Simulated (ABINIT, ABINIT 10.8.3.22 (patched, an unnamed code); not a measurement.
**LiH (Fm-3m): one start, several treatments of the self-energy**

Wanted: the gap of LiH (Fm-3m) under several approximations, with cost.

Method: PBE and many-body steps on it, plane waves, in ABINIT 10.8.3.22 (patched build).

The database entry behind the starting cell differs from later determinations by our own check (the deuteride, about 0.2 % short), so it need not match the best structure at ambient conditions.

### 1. The starting structure

The structure is cubic, space group Fm-3m (No. 225). The conventional cell has a = 4.074 Å, b = 4.074 Å, c = 4.074 Å, α = 90.00°, β = 90.00°, γ = 90.00°. Li has 6 H at 2.04 Å nearest. H has 6 Li at 2.04 Å nearest. Farther neighbours are not listed.

The cell and positions come from the Crystallography Open Database and are kept as given unless a step says otherwise.

### 2. Empty states on the mesh, 6×6×6 mesh, 120 bands

This step: ABINIT 10.8.3.22 (patched build); DFT, PBE, plane waves, norm-conserving pseudopotentials.

The sums over transitions need many empty states on a uniform mesh; this step solves for them.

Contents of run.abi:

```
acell 3*1.0 Angstrom
rprim 
  0.000000000000 2.036750000000 2.036750000000
  2.036750000000 -0.000000000000 2.036750000000
  2.036750000000 2.036750000000 -0.000000000000
ntypat 2
znucl 3 1
natom 2
typat 1 2
xred 
  0.000000000000 0.000000000000 0.000000000000
  0.500000000000 0.500000000000 0.500000000000
pp_dirpath "pseudos"
pseudos "Li.upf, H.upf"
ecut 33
ngkpt 6 6 6
nshiftk 1
shiftk 0 0 0
kptopt 1
chksymbreak 0
iscf -2
irdden 1
istwfk *1
nband 120
nbdbuf 10
tolwfr 1e-09
nstep 60
prtvol 0
indata_prefix "in"
outdata_prefix "out"
tmpdata_prefix "tmp"
```

Started as:

```console
$ abinit run.abi > log
```

Numbers of over 12 decimals in the logs are rounded to 6 here.

The log of the run:

```text
.Version 10.8.3.22 of ABINIT. v10.8.2 released Aug 2026.

 Symmetries : space group Fm -3 m (#225); Bravais cF (face-center cubic)
[... echo of the input left out ...]
== DATASET  1 ==================================================================
-   mpi_nproc: 1, omp_nthreads: -1 (-1 if OMP is not activated)

--- !DatasetInfo
iteration_state: {dtset: 1, }
dimensions: {natom: 2, nkpt: 16, mband: 120, nsppol: 1, nspinor: 1, nspden: 1, mpw: 1056, }
cutoff_energies: {ecut:  33.0, pawecutdg:  -1.0, }
[...]
6.41402    6.41402    6.41402    6.42799    6.42799    6.44372    6.44372    6.44372
   6.45425    7.31056    7.52815    7.52833    7.53046    7.62600    7.62881    7.65710
 prteigrs : prtvol=0 or 1, do not print more k-points.

== END DATASET(S) ==============================================================
================================================================================

 -outvars: echo values of variables after computation  --------
            nband         120
             nkpt          16
          spgroup         225
 [... the other variables as echoed above ...]

 Calculation completed.
```

Elapsed: 38 s, on 1 MPI rank of Arm Neoverse V1, shared host; peak memory 0.08 GiB.

Numbers from this step:

```yaml
gap: 3.022 eV
k_of_the_valence_top: 0.5, 0.5, 0
k_of_the_conduction_bottom: 0.5, 0.5, 0
least_direct_gap: 3.022 eV
k_points_computed: 16
lowest_point_of_the_top_converged_band_above_the_valence_top: 175.6906 eV
```

On this mesh the gap is 3.022 eV.

The density comes from a self-consistent run that is not shown.

### 3. Screening, 6×6×6 mesh, 46 bands, screening to 141.5 eV

The RPA dielectric matrix is built and inverted for each q.

This step: RPA screening on PBE, plane waves, norm-conserving pseudopotentials.

run.abi: that of step 2 with these lines changed.

```diff
@@ -20,10 +20,11 @@
 chksymbreak 0
-iscf -2
-irdden 1
 istwfk *1
-nband 120
-nbdbuf 10
-tolwfr 1e-09
-nstep 60
-prtvol 0
+occopt 1
+irdwfk 1
+optdriver 3
+nband 46
+ecuteps 5.2
+inclvkb 2
+awtr 1
+symchi 1
 indata_prefix "in"
```

Started as:

```console
$ abinit run.abi > log
```

The log of the run:

```text
.Version 10.8.3.22 of ABINIT. v10.8.2 released Aug 2026.

 Symmetries : space group Fm -3 m (#225); Bravais cF (face-center cubic)
[... echo of the input left out ...]
== DATASET  1 ==================================================================
-   mpi_nproc: 1, omp_nthreads: -1 (-1 if OMP is not activated)

--- !DatasetInfo
iteration_state: {dtset: 1, }
dimensions: {natom: 2, nkpt: 16, mband: 46, nsppol: 1, nspinor: 1, nspden: 1, mpw: 1056, }
cutoff_energies: {ecut:  33.0, pawecutdg:  -1.0, }
electrons: {nelect:   4.00000000E+00, charge:   0.00000000E+00, occopt:   1.00000000E+00, tsmear:   1.00000000E-02, }

 SCREENING: Calculation of the susceptibility and dielectric matrices

 Based on a program developped by R.W. Godby, V. Olevano, G. Onida, and L. Reining.
 Incorporated in ABINIT by V. Olevano, G.-M. Rignanese, and M. Torrent.
.Using double precision arithmetic ; gwpc =  8

[... cell and pseudopotentials left out ...]
--------------------------------------------------------------------------------

 ==== K-mesh for the wavefunctions ====
 Number of points in the irreducible wedge :    16
[... list of points left out ...]
 Together with 48 symmetry operations and time-reversal symmetry
 yields   216 points in the full Brillouin Zone.

 ==== Q-mesh for the screening function ====
 Number of points in the irreducible wedge :    16
[... list of points left out ...]
 Together with 48 symmetry operations and time-reversal symmetry
 yields   216 points in the full Brillouin Zone.

 setmesh: FFT mesh size selected  =    20x   20x   20
          total number of points  =         8000

 vcoul_init : cutoff-mode = AUXILIARY_FUNCTION
 q-points for optical limit:   1
     1)      0.000010    0.000020    0.000030

- screening: taking advantage of time-reversal symmetry
- Maximum band index for partially occupied states nbvw = 2
- Remaining bands to be divided among processors   nbcw = 44
- Number of bands treated by each node ~44

 Number of electrons calculated from density =    4.0000; Expected =    4.0000
 average of density, n =  0.035077
 r_s =    1.8951
 omega_plasma =   18.0662 [eV]

 calculating chi0 at frequencies [eV] :
  1    0.000000E+00    0.000000E+00
  2    0.000000E+00    1.806615E+01

--------------------------------------------------------------------------------
  q-point number  1        q = ( 0.000000, 0.000000, 0.000000) [r.l.u.]
--------------------------------------------------------------------------------
[... chi0 elements left out ...]
 For q-point:  0.000010 0.000020 0.000030
  dielectric constant =   4.1837
  dielectric constant without local fields =   4.5871

  Average fulfillment of the sum rule on Im[epsilon] for q-point    1 :     80.79  [%]
[... wings left out ...]
  q-point number  2        q = ( 0.166667, 0.000000, 0.000000) [r.l.u.]
--------------------------------------------------------------------------------
[... chi0 elements left out ...]
  Average fulfillment of the sum rule on Im[epsilon] for q-point    2 :     92.13  [%]

 [... 14 further q-points ...]
```

Run time: 14 s. Hardware: 1 MPI rank; peak memory 0.16 GiB.

Numbers from this step:

| Property | Result |
| --- | --- |
| ε∞ with local fields, on this mesh, along the program's q direction | 4.184 |
| the same without local fields | 4.587 |
| plasma frequency | 18.07 eV |
| plane waves in the screening matrix | 59 |

Local fields lower ε∞ by 9 %.

### 4. G0W0, Godby-Needs plasmon pole

The self-energy is evaluated for the states that the input lists, and the levels follow from it, in one-shot runs by the linearised quasiparticle equation.

This step: G0W0 on PBE, plane waves, norm-conserving pseudopotentials.

run.abi: that of step 3 with these lines changed.

```diff
@@ -23,8 +23,17 @@
 irdwfk 1
-optdriver 3
+optdriver 4
 nband 46
+gwcalctyp 0
+ecutsigx 33
+symsigma 1
+nkptgw 2
+kptgw 
+  0.5000000000 0.5000000000 0.0000000000
+  0.0000000000 0.0000000000 0.0000000000
+bdgw 
+  1 5
+  1 6
 ecuteps 5.2
-inclvkb 2
-awtr 1
-symchi 1
+irdscr 1
+ppmodel 1
 indata_prefix "in"
```

Started as:

```console
$ abinit run.abi > log
```

The log of the run:

```text
.Version 10.8.3.22 of ABINIT. v10.8.2 released Aug 2026.

 Symmetries : space group Fm -3 m (#225); Bravais cF (face-center cubic)
[... echo of the input left out ...]
== DATASET  1 ==================================================================
-   mpi_nproc: 1, omp_nthreads: -1 (-1 if OMP is not activated)

--- !DatasetInfo
iteration_state: {dtset: 1, }
dimensions: {natom: 2, nkpt: 16, mband: 46, nsppol: 1, nspinor: 1, nspden: 1, mpw: 1056, }
cutoff_energies: {ecut:  33.0, pawecutdg:  -1.0, }
electrons: {nelect:   4.00000000E+00, charge:   0.00000000E+00, occopt:   1.00000000E+00, tsmear:   1.00000000E-02, }

 SIGMA: Calculation of the GW corrections

 Based on a program developped by R.W. Godby, V. Olevano, G. Onida, and L. Reining.
 Incorporated in ABINIT by V. Olevano, G.-M. Rignanese, and M. Torrent.
.Using double precision arithmetic ; gwpc =  8

[... cell and pseudopotentials left out ...]
--------------------------------------------------------------------------------

 ==== K-mesh for the wavefunctions ====
 Number of points in the irreducible wedge :    16
[... list of points left out ...]
 Together with 48 symmetry operations and time-reversal symmetry
 yields   216 points in the full Brillouin Zone.

 ==== Q-mesh for screening function ====
 Number of points in the irreducible wedge :    16
[... list of points left out ...]
 Together with 48 symmetry operations and time-reversal symmetry
 yields   216 points in the full Brillouin Zone.

 vcoul_init : cutoff-mode = AUXILIARY_FUNCTION
 q-points for optical limit:   1
     1)      0.000010    0.000020    0.000030
 setmesh: FFT mesh size selected  =    30x   30x   30
          total number of points  =        27000

 Number of electrons calculated from density =    4.0000; Expected =    4.0000
 average of density, n =  0.035077
 r_s =    1.8951
 omega_plasma =   18.0662 [eV]

 === KS Band Gaps ===
  >>>> For spin  1
   Minimum direct gap =   3.0221 [eV], located at k-point      :   0.5000  0.5000  0.0000
   Fundamental gap    =   3.0221 [eV], Top of valence bands at :   0.5000  0.5000  0.0000
                                       Bottom of conduction at :   0.5000  0.5000  0.0000
 SIGMA fundamental parameters:
 PLASMON POLE MODEL  1
 number of plane-waves for SigmaX                 1037
 number of plane-waves for SigmaC and W             59
 number of plane-waves for wavefunctions          1037
 number of bands                                    46
 number of independent spin polarizations            1
 number of spinorial components                      1
 number of k-points in IBZ                          16
 number of q-points in IBZ                          16
 number of symmetry operations                      48
 number of k-points in BZ                          216
 number of q-points in BZ                          216
 number of frequencies for dSigma/dE                 9
 frequency step for dSigma/dE [eV]                0.25
 number of omega for Sigma on real axis              0
 max omega for Sigma on real axis  [eV]           0.00
 zcut for avoiding poles [eV]                     0.10

 EPSILON^-1 parameters (SCR file):
 dimension of the eps^-1 matrix on file             59
 dimension of the eps^-1 matrix used                59
 number of plane-waves for wavefunctions          1037
 number of bands                                    46
 number of q-points in IBZ                          16
 number of frequencies                               2
 number of real frequencies                          1
 number of imag frequencies                          1

 matrix elements of self-energy operator (all in [eV])

 Perturbative Calculation

--- !SelfEnergy_ee
iteration_state: {dtset: 1, }
kpoint     : [   0.500,    0.500,    0.000, ]
spin       : 1
KS_gap     :    3.022
QP_gap     :    4.848
Delta_QP_KS:    1.826
data: !SigmaeeData |
     Band     E0 <VxcDFT>   SigX SigC(E0)      Z dSigC/dE  Sig(E)    E-E0       E
        1 -44.599 -25.708 -39.768   5.171   0.786  -0.272 -32.698  -6.990 -51.588
        2  -0.348 -11.307 -14.604   1.635   0.771  -0.296 -12.589  -1.282  -1.630
        3   2.674  -7.646  -3.654  -3.320   0.810  -0.235  -7.102   0.545   3.219
        4  10.239  -8.235  -2.665  -4.483   0.778  -0.285  -7.389   0.846  11.085
        5  10.239  -8.235  -2.665  -4.483   0.778  -0.285  -7.389   0.846  11.085

--- !SelfEnergy_ee
iteration_state: {dtset: 1, }
kpoint     : [   0.000,    0.000,    0.000, ]
spin       : 1
KS_gap     :   20.729
QP_gap     :   22.942
Delta_QP_KS:    2.213
data: !SigmaeeData |
     Band     E0 <VxcDFT>   SigX SigC(E0)      Z dSigC/dE  Sig(E)    E-E0       E
        1 -44.649 -25.626 -39.706   5.175   0.778  -0.285 -32.558  -6.933 -51.582
        2  -5.602  -9.916 -15.613   3.467   0.713  -0.403 -11.505  -1.589  -7.191
        3  15.128 -11.719  -4.658  -6.119   0.663  -0.509 -11.095   0.624  15.752
        4  17.057  -8.963  -2.437  -5.381   0.699  -0.431  -8.163   0.800  17.857
        5  17.057  -8.963  -2.437  -5.381   0.699  -0.431  -8.163   0.800  17.857
        6  17.057  -8.963  -2.437  -5.381   0.699  -0.431  -8.163   0.800  17.857

== END DATASET(S) ==============================================================
================================================================================

 -outvars: echo values of variables after computation  --------
           etotal      0.0000000000E+00
            nband          46
             nkpt          16
          spgroup         225
 [... the other variables as echoed above ...]

 Calculation completed.
```

It took 4.2 s on 1 MPI rank; peak memory 0.17 GiB.

Numbers from this step:

```
G0W0 gap on the points computed              : 4.849 eV
starting gap on the mesh                     : 3.022 eV
k of the valence top                         : 0.5, 0.5, 0
k of the conduction bottom                   : 0.5, 0.5, 0
Z at the valence top                         : 0.771
Z at the conduction bottom                   : 0.81
least direct G0W0 gap on the computed points : 4.849 eV
```

The gap on the mesh goes from 3.02 eV to 4.85 eV, a correction of +1.83 eV.

### 5. G0W0, Hybertsen-Louie plasmon pole

run.abi: that of step 4 with these lines changed.

```diff
@@ -37,3 +37,3 @@
 irdscr 1
-ppmodel 1
+ppmodel 2
 indata_prefix "in"
```

Started as:

```console
$ abinit run.abi > log
```

The log of the run:

```text
.Version 10.8.3.22 of ABINIT. v10.8.2 released Aug 2026.

 Symmetries : space group Fm -3 m (#225); Bravais cF (face-center cubic)
[... echo of the input left out ...]
== DATASET  1 ==================================================================
-   mpi_nproc: 1, omp_nthreads: -1 (-1 if OMP is not activated)

--- !DatasetInfo
iteration_state: {dtset: 1, }
dimensions: {natom: 2, nkpt: 16, mband: 46, nsppol: 1, nspinor: 1, nspden: 1, mpw: 1056, }
cutoff_energies: {ecut:  33.0, pawecutdg:  -1.0, }
electrons: {nelect:   4.00000000E+00, charge:   0.00000000E+00, occopt:   1.00000000E+00, tsmear:   1.00000000E-02, }

 SIGMA: Calculation of the GW corrections

 Based on a program developped by R.W. Godby, V. Olevano, G. Onida, and L. Reining.
 Incorporated in ABINIT by V. Olevano, G.-M. Rignanese, and M. Torrent.
.Using double precision arithmetic ; gwpc =  8

[... cell and pseudopotentials left out ...]
--------------------------------------------------------------------------------

 ==== K-mesh for the wavefunctions ====
 Number of points in the irreducible wedge :    16
[... list of points left out ...]
 Together with 48 symmetry operations and time-reversal symmetry
 yields   216 points in the full Brillouin Zone.

 ==== Q-mesh for screening function ====
 Number of points in the irreducible wedge :    16
[... list of points left out ...]
 Together with 48 symmetry operations and time-reversal symmetry
 yields   216 points in the full Brillouin Zone.

 vcoul_init : cutoff-mode = AUXILIARY_FUNCTION
 q-points for optical limit:   1
     1)      0.000010    0.000020    0.000030
 setmesh: FFT mesh size selected  =    30x   30x   30
          total number of points  =        27000

 Number of electrons calculated from density =    4.0000; Expected =    4.0000
[...]
number of omega for Sigma on real axis              0
 max omega for Sigma on real axis  [eV]           0.00
 zcut for avoiding poles [eV]                     0.10

 EPSILON^-1 parameters (SCR file):
 dimension of the eps^-1 matrix on file             59
 dimension of the eps^-1 matrix used                59
 number of plane-waves for wavefunctions          1037
 number of bands                                    46
 number of q-points in IBZ                          16
 number of frequencies                               2
 number of real frequencies                          1
 number of imag frequencies                          1

 matrix elements of self-energy operator (all in [eV])

 Perturbative Calculation

--- !SelfEnergy_ee
iteration_state: {dtset: 1, }
kpoint     : [   0.500,    0.500,    0.000, ]
spin       : 1
KS_gap     :    3.022
QP_gap     :    4.773
Delta_QP_KS:    1.751
data: !SigmaeeData |
     Band     E0 <VxcDFT>   SigX SigC(E0)      Z dSigC/dE  Sig(E)    E-E0       E
        1 -44.599 -25.708 -39.768   6.327   0.788  -0.270 -31.799  -6.091 -50.689
        2  -0.348 -11.307 -14.604   1.423   0.838  -0.193 -12.877  -1.570  -1.918
        3   2.674  -7.646  -3.654  -3.779   0.851  -0.175  -7.465   0.182   2.856
[...]
--- !SelfEnergy_ee
iteration_state: {dtset: 1, }
kpoint     : [   0.000,    0.000,    0.000, ]
spin       : 1
KS_gap     :   20.729
QP_gap     :   24.112
Delta_QP_KS:    3.383
data: !SigmaeeData |
     Band     E0 <VxcDFT>   SigX SigC(E0)      Z dSigC/dE  Sig(E)    E-E0       E
[...]
5  17.057  -8.963  -2.437  -5.491   0.815  -0.227  -8.120   0.843  17.900
        6  17.057  -8.963  -2.437  -5.491   0.815  -0.227  -8.120   0.843  17.900

== END DATASET(S) ==============================================================
================================================================================

 -outvars: echo values of variables after computation  --------
           etotal      0.0000000000E+00
            nband          46
             nkpt          16
          spgroup         225
 [... the other variables as echoed above ...]

 Calculation completed.
```

The job ended after 4.2 s (1 MPI rank; peak memory 0.17 GiB).

Numbers from this step:

| Property | Result |
| --- | --- |
| G0W0 gap on the points computed | 4.774 eV |
| starting gap on the mesh | 3.022 eV |
| k of the valence top | 0.5, 0.5, 0 |
| k of the conduction bottom | 0.5, 0.5, 0 |
| Z at the valence top | 0.838 |
| Z at the conduction bottom | 0.851 |
| least direct G0W0 gap on the computed points | 4.774 eV |

Against G0W0 in ABINIT (6×6×6 mesh, 46 bands, screening to 141.5 eV, Godby-Needs plasmon pole), the gap moves by −0.075 eV.

### 6. G0W0, Engel-Farid plasmon pole

run.abi: that of step 5 with these lines changed.

```diff
@@ -37,3 +37,3 @@
 irdscr 1
-ppmodel 2
+ppmodel 4
 indata_prefix "in"
```

Started as:

```console
$ abinit run.abi > log
```

The log of the run:

```text
.Version 10.8.3.22 of ABINIT. v10.8.2 released Aug 2026.

 Symmetries : space group Fm -3 m (#225); Bravais cF (face-center cubic)
[... echo of the input left out ...]
== DATASET  1 ==================================================================
-   mpi_nproc: 1, omp_nthreads: -1 (-1 if OMP is not activated)

--- !DatasetInfo
iteration_state: {dtset: 1, }
dimensions: {natom: 2, nkpt: 16, mband: 46, nsppol: 1, nspinor: 1, nspden: 1, mpw: 1056, }
cutoff_energies: {ecut:  33.0, pawecutdg:  -1.0, }
[...]
Band     E0 <VxcDFT>   SigX SigC(E0)      Z dSigC/dE  Sig(E)    E-E0       E
[...]
5  17.057  -8.963  -2.437  -5.310   0.762  -0.312  -8.036   0.927  17.984
        6  17.057  -8.963  -2.437  -5.310   0.762  -0.312  -8.036   0.927  17.984

== END DATASET(S) ==============================================================
================================================================================

 -outvars: echo values of variables after computation  --------
           etotal      0.0000000000E+00
            nband          46
             nkpt          16
          spgroup         225
 [... the other variables as echoed above ...]

 Calculation completed.
```

Wall time 2.8 s (1 MPI rank); peak memory 0.17 GiB.

This step gave:

| Property | Result |
| --- | --- |
| G0W0 gap on the points computed | 4.869 eV |
| starting gap on the mesh | 3.022 eV |
| k of the valence top | 0.5, 0.5, 0 |
| k of the conduction bottom | 0.5, 0.5, 0 |
| least direct G0W0 gap on the computed points | 4.869 eV |

Against G0W0 in ABINIT (6×6×6 mesh, 46 bands, screening to 141.5 eV, Godby-Needs plasmon pole), the gap moves by +0.020 eV.

(Continued in part 2 of 2.)

[Paths, hosts, dates, memory and timing lines, banners, echoed tables and standing remarks are left out of the program output.]

[Logs are printed without paths, hosts, clocks, repeated set-up lines and the standing remarks that a program may print on its own settings, such as how far it seeks lower states.]

[Runs of the session that timed out or met a known fault of the program may be left out.]

[Hosts, paths, dates, database ids (printed as entryN), source tags and the programs' standing remarks are cut or masked in the printed files.]

[G0W0 gaps are taken among the corrected bands and points alone; a level outside them can change the order at an edge.]

[Where the unnamed code stands beside ABINIT at settings called matched, ABINIT's density can come from a denser mesh and the files from another edition; pairs whose starting gaps differed by over 0.03 eV were left out, so agreement reads better than it is.]
